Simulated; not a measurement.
# SmSbTe: which magnetic order is lowest

Wanted: the moments of SmSbTe and the energy of each order that was tried.

Program: an electronic-structure code. Level of theory: PBE with U = 6 eV on Sm f; plane-wave spin-polarised DFT, collinear, default PAW files, self-consistent single point. Results are calculated unless marked as measured.

In doubt: a part-filled 4f shell, where there is one, can sit in one of many states, so energies may not be the lowest and differences between runs may mislead.

### Step 1. Starting point

Symmetry: P4/nmm, No. 129, tetragonal system. Conventional cell: a = 4.310 Å, b = 4.310 Å, c = 9.496 Å, α = 90.00°, β = 90.00°, γ = 90.00°. Nearest to Sm lie 5 Te at 3.19 to 3.32 Å and 4 Sb at 3.38 Å. Sb has 4 Sb at 3.05 Å and 4 Sm at 3.38 Å nearest. Te has 5 Sm at 3.19 to 3.32 Å nearest. Farther neighbours and most contacts between anions are not listed.

### Step 2. Run 1 (ferro ++)

The density is converged from the given moments; the state reached depends on that start.

All moments start parallel, the simplest order.

input.yaml reads:

```yaml
crystal:
  lattice:
    - [4.31000974, 0.0, 0.0]
    - [0.0, 4.31000974, 0.0]
    - [0.0, 0.0, 9.49618131]
  atoms:
    - { symbol: Sm, position: [0.0, 0.5, 0.72523585], spin: 5.0 }
    - { symbol: Sm, position: [0.5, 0.0, 0.27476415], spin: 5.0 }
    - { symbol: Sb, position: [0.0, 0.0, 0.0] }
    - { symbol: Sb, position: [0.5, 0.5, 0.0] }
    - { symbol: Te, position: [0.0, 0.5, 0.37536694] }
    - { symbol: Te, position: [0.5, 0.0, 0.62463306] }
magnetization:
  spin_polarized: true
kpoints:
  mp_grid: { grid: [6, 6, 4] }
hamiltonian:
  xc: pbe
  hubbard: { sites: [{ species: Sm, l: f, u_eff: 6.0 }] }
scf:
  occupations: { method: fermi_dirac, width: 0.02 }
checkpoint:
  write: ground.run
  compress: false
  write_wavefunctions: false
  write_every: 100000
output:
  write_density: true
  write_potential: true
  elf: true
  volumetric_format: npy
```

Command:

```
dft run input.yaml --threads 4 --pin off --max-ram 8192MiB --backend cpu --events-out ev --progress --plain --runs-dir out
```

Numbers of over 12 decimals in the logs are rounded to 6 here.

The log of the run:

```text
Sm: projections on atomic orbitals take those of the free atom [Kr 4d10] 4f6 5s2 5p6 5d0 6s2, of charge +0.00 (hamiltonian.pseudopotentials.projection_atoms); the dataset's partial waves leave at most 1.0e-3 of an orbital's norm unspanned inside its sphere
Sb: projections on atomic orbitals take those of the free atom [Kr] 4d10 5s2 5p3, of charge +0.00 (hamiltonian.pseudopotentials.projection_atoms); the dataset's partial waves leave at most 3.6e-6 of an orbital's norm unspanned inside its sphere
Te: projections on atomic orbitals take those of the free atom [Kr] 4d10 5s2 5p4, of charge +0.00 (hamiltonian.pseudopotentials.projection_atoms); the dataset's partial waves leave at most 7.8e-6 of an orbital's norm unspanned inside its sphere
Engine: dft, aarch64-unknown-linux-gnu
Pseudopotentials: kind: paw
Pseudopotential: Sm, paw, valence charge 16, recommended cutoff 420 eV (normal), Sm.paw
Pseudopotential: Sb, paw, valence charge 15, recommended cutoff 420 eV (normal), Sb.paw
Pseudopotential: Te, paw, valence charge 16, recommended cutoff 420 eV (normal), Te.paw
Functional definition: PBE
  parameter kappa = 0.804
  parameter beta = 0.066725
  exchange = pbe_x(kappa = kappa, mu = beta*pi^2/3)
  correlation = pbe_c(beta = beta)
Crystal: 6 atoms, lattice volume = 176.403 Å³
Basis set: ecut = 420 eV, 3455 PW (Γ)
Bands: 66, of which v1, the nominal top of the filled ones, is band 47 counted from 1 (46 counted from 0)
Symmetry: 16 space group operations
Space group: P4/nmm (ITA 129), of the structure as read, at distance tolerance 5.6e-5 Å
Magnetic group: BNS 129.411 (UNI 1071), of the structure as read, at distance tolerance 5.6e-5 Å
k-points: 30 of 144
Non-local potential: Sm, projectors of the file, l = 0: 3, l = 1: 2, l = 2: 2, l = 3: 3
Non-local potential: Sb, projectors of the file, l = 0: 2, l = 1: 2, l = 2: 2, l = 3: 2
Non-local potential: Te, projectors of the file, l = 0: 2, l = 1: 2, l = 2: 2, l = 3: 2
PAW form: soft (Blöchl's): semilocal exchange-correlation on the pseudo side does not see the compensation charge
PAW one-centre angular grid: Sm, 590 points (default); XC on 64 Gauss nodes
PAW one-centre angular grid: Sb, 590 points (default); XC on 64 Gauss nodes
PAW one-centre angular grid: Te, 590 points (default); XC on 64 Gauss nodes
Initial density: superposition of atomic densities (chi_scale 0.1, normalization cell, long waves kept (reshape's long-wave potential 0.13 eV rms))
Initial wavefunctions: pseudopotential atomic-orbital guess
Functional: x = pbe(κ = 0.804, μ = 0.219515), c = pbe(β = 0.066725)
SCF iter   1: F=—  HF=-43425.122651 eV  |F-HF|=—  |Δ(HF+E_count)|=         —  Δρ=2.60e-2 (↑2.60e-2 ↓2.20e-2)  dr2=1.60e1  dr2_m=3.58e-2  M=10.385 μB ∫|m|=10.943 μB  β_m=0.30  ethr=3.10e-3  ⟨swp⟩=6.0  Hψ=14819  notcnv=0  defer=45
preconditioner: auto → Kerker (q_TF=auto, 2.457 Å⁻¹)  [metal: Δε(μ)=0.034 eV  Ē_g=7.568 eV  σ=0.020 eV  W_gap=0.37  n_scr=46 (ndim 8)  ℏωp=17.2 eV  f_vac=0.000  D(μ)=1.72/eV (n_scr^D=4)]
spin=Collinear: Kerker preconditioning applied to the charge; magnetization (m = ρ↑ − ρ↓) channel mixes plain (no charge-response kernel on spin).
SCF iter   2: F=—  HF=-43423.013309 eV  |F-HF|=—  |Δ(HF+E_count)|=    2.11e0  Δρ=1.61e-2 (↑1.61e-2 ↓1.58e-2)  dr2=7.38e0  dr2_m=2.32e-2  M=10.247 μB ∫|m|=10.715 μB  β_m=0.53  ethr=3.10e-3  ⟨swp⟩=2.0  Hψ=5646  notcnv=0  defer=3
SCF iter   3: F=—  HF=-43421.479408 eV  |F-HF|=—  |Δ(HF+E_count)|=    1.53e0  Δρ=7.84e-3 (↑7.84e-3 ↓4.65e-3)  dr2=8.20e-1  dr2_m=1.69e-2  M=10.003 μB ∫|m|=10.435 μB  β_m=0.69  ethr=3.10e-3  ⟨swp⟩=3.6  Hψ=7063  notcnv=0  defer=1
SCF iter   4: F=—  HF=-43421.533945 eV  |F-HF|=—  |Δ(HF+E_count)|=   5.45e-2  Δρ=2.97e-3 (↑2.94e-3 ↓2.97e-3)  dr2=2.19e-1  dr2_m=8.80e-3  M=10.000 μB ∫|m|=10.458 μB  β_m=0.82  ethr=8.72e-4  ⟨swp⟩=3.2  Hψ=6203  notcnv=0  defer=2
SCF iter   5: F=—  HF=-43421.538373 eV  |F-HF|=—  |Δ(HF+E_count)|=   4.43e-3  Δρ=1.47e-3 (↑1.41e-3 ↓1.47e-3)  dr2=1.19e-1  dr2_m=2.08e-4  M=10.004 μB ∫|m|=10.498 μB  β_m=0.86  ethr=2.33e-4  ⟨swp⟩=3.0  Hψ=6463  notcnv=0  defer=1
SCF iter   6: F=—  HF=-43421.524434 eV  |F-HF|=—  |Δ(HF+E_count)|=   1.39e-2  Δρ=1.34e-3 (↑1.34e-3 ↓7.81e-4)  dr2=1.58e-2  dr2_m=2.55e-4  M=10.019 μB ∫|m|=10.506 μB  β_m=0.89  ethr=1.26e-4  ⟨swp⟩=3.2  Hψ=7100  notcnv=0  defer=1
SCF iter   7: F=—  HF=-43421.557651 eV  |F-HF|=—  |Δ(HF+E_count)|=   3.32e-2  Δρ=2.14e-3 (↑2.14e-3 ↓3.34e-4)  dr2=1.11e-2  dr2_m=2.03e-3  M=10.038 μB ∫|m|=10.561 μB  β_m=0.91  ethr=1.68e-5  ⟨swp⟩=3.1  Hψ=7171  notcnv=0
SCF iter   8: F=—  HF=-43421.580387 eV  |F-HF|=—  |Δ(HF+E_count)|=   2.27e-2  Δρ=1.39e-3 (↑1.39e-3 ↓3.45e-4)  dr2=5.03e-3  dr2_m=1.10e-3  M=10.054 μB ∫|m|=10.597 μB  β_m=0.95  ethr=1.18e-5  ⟨swp⟩=3.0  Hψ=8883  notcnv=0
SCF iter   9: F=—  HF=-43421.600242 eV  |F-HF|=—  |Δ(HF+E_count)|=   1.99e-2  Δρ=1.05e-3 (↑1.05e-3 ↓1.83e-4)  dr2=2.87e-3  dr2_m=4.91e-4  M=10.088 μB ∫|m|=10.650 μB  β_m=0.98  ethr=5.35e-6  ⟨swp⟩=3.1  Hψ=9189  notcnv=0
SCF iter  10: F=—  HF=-43421.606455 eV  |F-HF|=—  |Δ(HF+E_count)|=   6.21e-3  Δρ=3.28e-4 (↑3.28e-4 ↓9.48e-5)  dr2=1.57e-4  dr2_m=5.26e-5  M=10.102 μB ∫|m|=10.667 μB  β_m=0.91  ethr=3.05e-6  ⟨swp⟩=3.1  Hψ=8920  notcnv=0
[...]
Initial density: handed on by an earlier stage of this run
[...]
iteration 1: the SCF starts in the orbital order of the open f shells that the search before it chose, by its bands or by converging an SCF in each of two, with that order's moments; the next order that was found lies 1 meV higher
preconditioner: auto → Kerker (q_TF=auto, 2.457 Å⁻¹)  [metal: Δε(μ)=0.012 eV  Ē_g=11.788 eV  σ=0.020 eV  W_gap=0.15  n_scr=46 (ndim 8)  ℏωp=19.8 eV  f_vac=0.000  D(μ)=5.04/eV (n_scr^D=38)]
spin=Collinear: Kerker preconditioning applied to the charge; magnetization (m = ρ↑ − ρ↓) channel mixes plain (no charge-response kernel on spin).
[...]
SCF iter   4: F=—  HF=-43422.127480 eV  |F-HF|=—  |Δ(HF+E_count)|=   1.03e-2  Δρ=1.05e-3 (↑9.80e-4 ↓1.05e-3)  dr2=1.13e-1  dr2_m=1.64e-4  M=11.524 μB ∫|m|=12.296 μB  β_m=0.45  ethr=1.06e-6  ⟨swp⟩=3.2  Hψ=7846  notcnv=0  defer=402
SCF iter   5: F=—  HF=-43422.115484 eV  |F-HF|=—  |Δ(HF+E_count)|=   1.20e-2  Δρ=8.88e-4 (↑8.88e-4 ↓4.91e-4)  dr2=6.78e-3  dr2_m=2.91e-4  M=11.504 μB ∫|m|=12.268 μB  β_m=0.73  ethr=1.06e-6  ⟨swp⟩=3.4  Hψ=8384  notcnv=0  defer=402
SCF iter   6: F=—  HF=-43422.114683 eV  |F-HF|=—  |Δ(HF+E_count)|=   8.02e-4  Δρ=3.54e-4 (↑3.54e-4 ↓2.10e-4)  dr2=5.63e-4  dr2_m=5.87e-5  M=11.510 μB ∫|m|=12.257 μB  β_m=0.75  ethr=1.06e-6  ⟨swp⟩=2.1  Hψ=6740  notcnv=0  defer=688
SCF iter   7: F=—  HF=-43422.114684 eV  |F-HF|=—  |Δ(HF+E_count)|=   1.09e-6  Δρ=2.58e-4 (↑2.58e-4 ↓9.12e-5)  dr2=2.87e-4  dr2_m=2.61e-5  M=11.511 μB ∫|m|=12.260 μB  β_m=0.87  ethr=5.99e-7  ⟨swp⟩=2.0  Hψ=3963  notcnv=0  defer=698
SCF iter   8: F=—  HF=-43422.114670 eV  |F-HF|=—  |Δ(HF+E_count)|=   1.35e-5  Δρ=6.24e-5 (↑6.24e-5 ↓2.56e-5)  dr2=9.49e-6  dr2_m=1.75e-6  M=11.509 μB ∫|m|=12.257 μB  β_m=0.88  ethr=3.05e-7  ⟨swp⟩=2.0  Hψ=4325  notcnv=0  defer=698
SCF iter   9: F=—  HF=-43422.114673 eV  |F-HF|=—  |Δ(HF+E_count)|=   2.87e-6  Δρ=3.85e-5 (↑3.85e-5 ↓1.18e-5)  dr2=3.77e-6  dr2_m=5.76e-7  M=11.509 μB ∫|m|=12.257 μB  β_m=0.94  ethr=1.01e-8  ⟨swp⟩=2.4  Hψ=5245  notcnv=0  defer=698
SCF iter  10: F=—  HF=-43422.114673 eV  |F-HF|=—  |Δ(HF+E_count)|=   3.03e-7  Δρ=1.37e-5 (↑1.37e-5 ↓3.90e-6)  dr2=3.75e-7  dr2_m=7.95e-8  M=11.509 μB ∫|m|=12.257 μB  β_m=0.91  ethr=4.02e-9  ⟨swp⟩=2.0  Hψ=4626  notcnv=0  defer=698
iter 11 met the thresholds in force, and the SCF goes on: an eigenvalue changes by 0.94 meV, over its tolerance of 0.50 meV (output.eigenvalues, Limitations)
SCF iter  11: F=-43422.114673 eV  HF=-43422.114674 eV  |F-HF|=4.28e-8  |Δ(HF+E_count)|=   4.00e-8  Δρ=6.14e-6 (↑6.14e-6 ↓1.37e-6)  dr2=7.86e-8  dr2_m=1.47e-8  M=11.509 μB ∫|m|=12.257 μB  β_m=0.95  ethr=1.06e-10  ⟨swp⟩=10.1  Hψ=16338  notcnv=0
SCF iter  12: F=-43422.114674 eV  HF=-43422.114674 eV  |F-HF|=5.36e-9  |Δ(HF+E_count)|=   5.70e-9  Δρ=1.68e-6 (↑1.68e-6 ↓4.81e-7)  dr2=6.36e-9  dr2_m=1.09e-9  M=11.509 μB ∫|m|=12.257 μB  ethr=8.36e-11  ⟨swp⟩=2.1  Hψ=10215  notcnv=0
SCF 1 converged in 12 iterations: F = -43422.114674 eV  dr2 = 6.36e-9
  greatest PAW one-centre occupation: 0.998 electrons in one spin orbital (limit 2), on the Te atom at site 5 (counted from 0), in its partial waves of l = 2
SCF converged after 32 iterations (20 of them in the search for the orbital order of the open f shells)
an eigenvalue changed by more than its tolerance at an iteration that met the thresholds in force, so the SCF went on 1 time: the last check found none over its tolerance
Magnetization: 11.5089 μB (52.7545 up, 41.2455 down)
Absolute magnetization: 12.2595 μB (∫|ρ↑−ρ↓|, with the PAW one-centre terms)
Spin contamination: 0.4183 ħ² per cell (⟨S²⟩ above its minimum at these occupations)
Per-site moments (μB) at R_I (Å): [(5.789015, 1.317469), (5.789015, 1.317469), (-0.021200, 1.257150), (-0.021200, 1.257150), (-0.132722, 1.317469), (-0.132722, 1.317469)]
Free energy (F): -43422.114674 eV
Harris-Foulkes:  -43422.114674 eV  (|F-HF|=5.36e-9)
Internal energy: -43422.107838 eV  (E = F + TS)
E sigma→0 (E₀):  -43422.111256 eV
Entropy (-TS):   -0.006835 eV (-1.139 meV/atom)
Fermi energy:    10.644290 eV
--- Per-component energies (eV) ---
  E_band       = -756.664453
  E_kinetic    = 1444.699657
  E_local      = -8204.572544  (includes V_loc(G=0)·N_el)
  E_nonlocal   = 925.902916
  E_hartree    = 4046.835140
  E_xc         = -878.002325
  E_vxc        = -786.353150  (∫ρ·V_xc dr)
  E_hubbard    = 0.890811  (on-site DFT+U / exact-exchange correction)
  E_vhub       = -33.532057  (the Hubbard potential's part of the band-sum identity)
  E_paw        = -30938.851620  (= ΣΔE_a)
  E_vpaw       = -2196.484036  (= ΣTr[D̂ρ^β])
  E_aug_tail   = -0.000379  (compensation charges beyond the density's cutoff)
  E_ewald      = -9819.009493
  E_smearing   = -0.006835  (= −TS)
  E_closure    = -0.000000  (closes the sum)
  Σ components = -43422.114674   (vs F -43422.114674, Δ=0.00e0)
--- Band table (eV; the first three rows and the last of 60) ---
  k-point 0 ↑: bands = [... 43 lower, 9.5919, 9.6694, 9.6694, 9.7382, 9.8011, 10.1823, 10.1823, 10.6953, ... 15 higher]
  k-point 1 ↑: bands = [... 43 lower, 9.5813, 9.6560, 9.6560, 9.6583, 9.8002, 10.1768, 10.1768, 10.6344, ... 15 higher]
  k-point 2 ↑: bands = [... 43 lower, 9.5605, 9.5605, 9.6457, 9.6457, 9.7989, 10.1715, 10.1715, 10.2928, ... 15 higher]
  k-point 29 ↓: bands = [... 43 lower, 14.0989, 15.5186, 15.5186, 16.5526, 16.5526, 16.8205, 16.8205, 17.1533, ... 15 higher]
Occupation matrices written to <dir>
```

Elapsed: 2.9 min, on 4 threads of Arm Neoverse V1, shared host; peak memory 0.99 GiB; 11 min of CPU time.

Site moment by atom:

```
atom  site moment (μB)
 Sm1              5.79
 Sm2              5.79
 Sb3             -0.02
 Sb4             -0.02
 Te5             -0.13
 Te6             -0.13
```

The run ends ferromagnetic, with moments up to 5.79 μB.

Spin density in the ac plane at fractional y = 0.000, with atoms of Sm and Sb and Te within 0.2 Å of it.

Ten even steps from '_' (0 e/Å³) to '@' (10 e/Å³), each cell a mean:
```
____________________________
____________________________
____________________________
____________________________
____________________________
____________________________
____________________________
____________________________
____________________________
____________________________
____________________________
____________________________
____________________________
____________________________
____________________________
______________..____________
__________..++##==__________
__________::##@@++__________
____________..::..__________
____________________________
____________________________
____________________________
____________________________
____________________________
```
Columns run along a (4.3 Å), rows up along c (9.5 Å). Atoms in or near the plane, at fractional coordinates: Sm at (0.50, 0.27), Sb at (0.00, 0.00), Te at (0.50, 0.62).

Valence density in the ac plane at fractional y = 0.000, with atoms of Sm and Sb and Te within 0.2 Å of it. It is the smooth field of the valence electrons, not physical close to the nuclei.

Ten steps, logarithmic in the rise over the least value, from '0' (0 e/Å³) to '9' (19 e/Å³), each cell a mean:
```
97421000001368
54311000001234
22110000000112
11000000000001
00000000000000
00001111110000
00012233321100
00113577642100
00123799853100
00123688752100
00012355432100
00001222211000
00000111100000
00000011000000
00001223210000
00012456532000
00024678753100
00024688753100
00013567642100
00001234321000
11110111100111
33211000001123
76321000011246
98521000012369
```
Columns run along a (4.3 Å), rows up along c (9.5 Å). Atoms in or near the plane, at fractional coordinates: Sm at (0.50, 0.27), Sb at (0.00, 0.00), Te at (0.50, 0.62).

ELF in the ac plane at fractional y = 0.000, with atoms of Sm and Sb and Te within 0.2 Å of it. It is the smooth field of the valence electrons, not physical close to the nuclei.

Ten even steps from '0' (0.00) to '9' (0.77), each cell a mean:
```
00344211134420
33554200135543
67763100014676
88631100012478
43222334322233
11246777776421
12588766678742
14897521368963
14886201047973
13786300147862
01587644567741
00258877887410
00024566653100
00000111110000
11001466520001
11015899973001
11038942697201
10149830598201
21026998984101
65212578741136
88741112112588
55665210135765
12455311245531
00245311245410
```
Columns run along a (4.3 Å), rows up along c (9.5 Å). Atoms in or near the plane, at fractional coordinates: Sm at (0.50, 0.27), Sb at (0.00, 0.00), Te at (0.50, 0.62).

[end of part 1 of 3]

[Logs and program files are shortened in this print: banners, set-up blocks, solver, clock and traceback lines can be left out without a mark of their own.]

[Logs are printed without paths, hosts, clocks, repeated set-up lines and the standing remarks that a program may print on its own settings, such as how far it seeks lower states.]

[Hosts, paths, dates, database ids (printed as entryN), source tags and the programs' standing remarks are cut or masked in the printed files.]

[Where a cell is said to come from a database of computed structures, the database is the Materials Project.]
